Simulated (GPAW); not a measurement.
Consider SiS2 (I-42d).

```xyz
6
Lattice="-2.7100 2.7100 4.3590 2.7100 -2.7100 4.3590 2.7100 2.7100 -4.3590" Properties=species:S:1:pos:R:3 pbc="T T T"
S     4.0650    1.2314   -1.0897
S     1.4786    1.3550    5.4487
S    -1.3550    1.4786    3.2692
S     1.2314    1.3550    1.0897
Si    0.0000    2.7100    2.1795
Si    0.0000    0.0000    0.0000
```

Absorber: atom 1, with 2 Si at 2.13 Å (bent, 109°, site symmetry 2). Method: GPAW, LDA, full core hole (charged cell), 6-atom cell with 5.4 Å between holes, 5×5×5 k points, dipole transitions, Gaussian full width 0.9 eV up to 4 eV, rising linearly to 3.5 eV at 25 eV.

Where do the maxima of the S K edge fall?

Main maxima up to 24 eV above the zero (height): 0.7 eV (2.70), 2.8 eV (1.14), 7.0 eV (1.13) and 16.9 eV (0.93). A K edge sees empty p states on the absorber. The total-energy difference plus the lowest empty eigenvalue puts the zero at 2475.01 eV. One term is added: -16.82 eV, since the hole is spin-paired here and a spin-polarised one costs that much less in the free atom (computed apart). The photon energy is then 2458.18 eV. The functional and the charged cell's background leave an error in such absolute values: in the free atom LDA prices this hole 9.1 eV below PBE (computed apart), and PBE is itself good to a few eV.

The S K spectrum (energy from the lowest empty level; intensity scaled to a mean of 1 over the first 20 eV; polarised curves are means over the symmetry-equivalent atoms):

```
E (eV)  isotropic  ε ⊥ c  ε ∥ c
  -2.0       0.00   0.00   0.00
  -1.0       0.00   0.00   0.00
   0.0       0.99   1.16   0.65
   1.0       2.25   2.56   1.65
   2.0       1.01   1.02   0.98
   3.0       1.11   1.06   1.19
   4.0       0.82   0.73   1.02
   5.0       0.95   0.95   0.96
   6.0       1.03   1.04   1.00
   7.0       1.13   1.24   0.90
   8.0       0.96   0.97   0.93
   9.0       0.76   0.65   0.99
  10.0       0.76   0.69   0.92
  11.0       0.78   0.79   0.77
  12.0       0.86   0.95   0.70
  13.0       0.88   0.94   0.77
  14.0       0.86   0.85   0.88
  15.0       0.88   0.84   0.96
  16.0       0.92   0.90   0.96
  17.0       0.93   0.93   0.93
  18.0       0.92   0.93   0.89
  19.0       0.91   0.94   0.84
  20.0       0.88   0.92   0.80
  21.0       0.84   0.87   0.80
  22.0       0.80   0.80   0.80
  23.0       0.77   0.76   0.77
  24.0       0.74   0.75   0.73
  25.0       0.73   0.75   0.69
  26.0       0.72   0.74   0.67
  27.0       0.71   0.74   0.67
  28.0       0.71   0.72   0.69
  29.0       0.71   0.70   0.71
  30.0       0.71   0.70   0.72
```

The holes are only 5.4 Å apart, so the shape is probably not converged with cell size; no larger cell was run here. The mesh is coarse (0.29 Å⁻¹ between points), so small maxima may be mesh ripples. The structure is a published determination, not relaxed.

Wall times of the underlying runs (GPAW, LDA, SiS2, 6 atoms, cutoff 430 eV), all on 2 MPI ranks of Arm Neoverse V1, shared host:

| run | k-mesh | spectrum's k-mesh | empty bands | core hole | wall time |
| --- | --- | --- | --- | --- | --- |
| SCF | 5×5×5 | – | – | – | 40 s |
| core-level spectrum | 4×4×4 | 5×5×5 | 79 | FCH | 3.5 min |

[Banner, clock and machine lines of the logs are left out without a mark of their own.]

[Logs are printed without paths, hosts, clocks, repeated set-up lines and the standing remarks that a program may print on its own settings, such as how far it seeks lower states.]

[Hosts, paths, dates, database ids (printed as entryN), source tags and the programs' standing remarks are cut or masked in the printed files.]

[Lists of maxima count a maximum above −3 eV only where it reaches 4 % of the highest in the window and stands out from its surroundings by 2 % of it (1.5 % where it reaches 55 %); shoulders and weaker maxima are passed over, and of the rest the first, up to two pre-edge ones and the few strongest are named.]
